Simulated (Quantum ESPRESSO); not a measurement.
# ZnS: electronic free energy of the static lattice less the lowest against volume, fitted and tested on a withheld row

The database entry behind the starting cell differs from later determinations by our own check (about 0.1 % short), so it need not match the best structure at ambient conditions.

System: ZnS, 1 Zn and 1 S in the cell, space group F-43m. From the study “ZnS (F-43m): phonons under pressure, with a fit”.

Method: DFT LDA, scalar-relativistic, plane waves, PseudoDojo norm-conserving pseudopotentials (Quantum ESPRESSO 7.5). Settings shared by all rows: cutoff 92 Ry, 8×8×8 k-mesh, fixed occupations, SCF threshold 1.00e-12 Ry.

Each row is one run; the cell is scaled evenly and the fractional positions agree within 0.0002.

Computed values, one withheld (times on 8 MPI ranks of Arm Neoverse V2, shared host):

| volume (Å³/atom) | electronic free energy of the static lattice less the lowest (meV/atom) | time |
| --- | --- | --- |
| 15.791 | 150.2 | 5.3 s |
| 16.191 | 105.3 | 5.3 s |
| 16.648 | 65.6 | 5.5 s |
| 17.177 | 32.7 | 4.9 s |
| 17.807 | ? | 5.2 s |
| 18.583 | 0.0 | 5.5 s |
| 19.593 | 13.2 | 5.2 s |

Q: Choose a law, fit it, and give the withheld electronic free energy of the static lattice less the lowest (volume = 17.807 Å³/atom).

**Law.** Energy against volume follows the Birch–Murnaghan form, which is a polynomial in the Eulerian strain: third order, a cubic in t = (V/17.177)^(−2/3) − 1. In symbols, E = c0 + c1 t + c2 t² + c3 t³, with electronic free energy of the static lattice less the lowest in meV/atom.

**Fit.** Least squares on 6 rows gives c0 = 32.716, c1 = 1286.9, c2 = 12811.9 and c3 = 3060.5.

| volume (Å³/atom) | t | computed | fit | computed − fit |
| --- | --- | --- | --- | --- |
| 15.791 | 0.05769 | 150.2 | 150.19 | 0.01 |
| 16.191 | 0.040197 | 105.3 | 105.35 | -0.05 |
| 16.648 | 0.021073 | 65.6 | 65.55 | 0.05 |
| 17.177 | 0 | 32.7 | 32.72 | -0.02 |
| 18.583 | -0.051099 | 0.0 | 0.00 | 0.00 |
| 19.593 | -0.083996 | 13.2 | 13.20 | 0.00 |

The slope vanishes at t = -0.05116, so the minimum lies at V = 17.177 × (1 + t)^(−3/2) = 18.58 Å³/atom. There B = V d²E/dV² = (4/9)(1 + t)² (d²E/dt²) / V = 85.1 GPa.

**Prediction.** At volume = 17.807 Å³/atom, t = -0.023728, so the law predicts 9.35 meV/atom. The computed value is 9.3 meV/atom, within one unit of its last digit of the prediction. The row lies between fitted rows, so this is an interpolation. The miss is of the size of the rounding of the printed values.

[Hosts, paths, dates, database ids (printed as entryN), source tags and the programs' standing remarks are cut or masked in the printed files.]
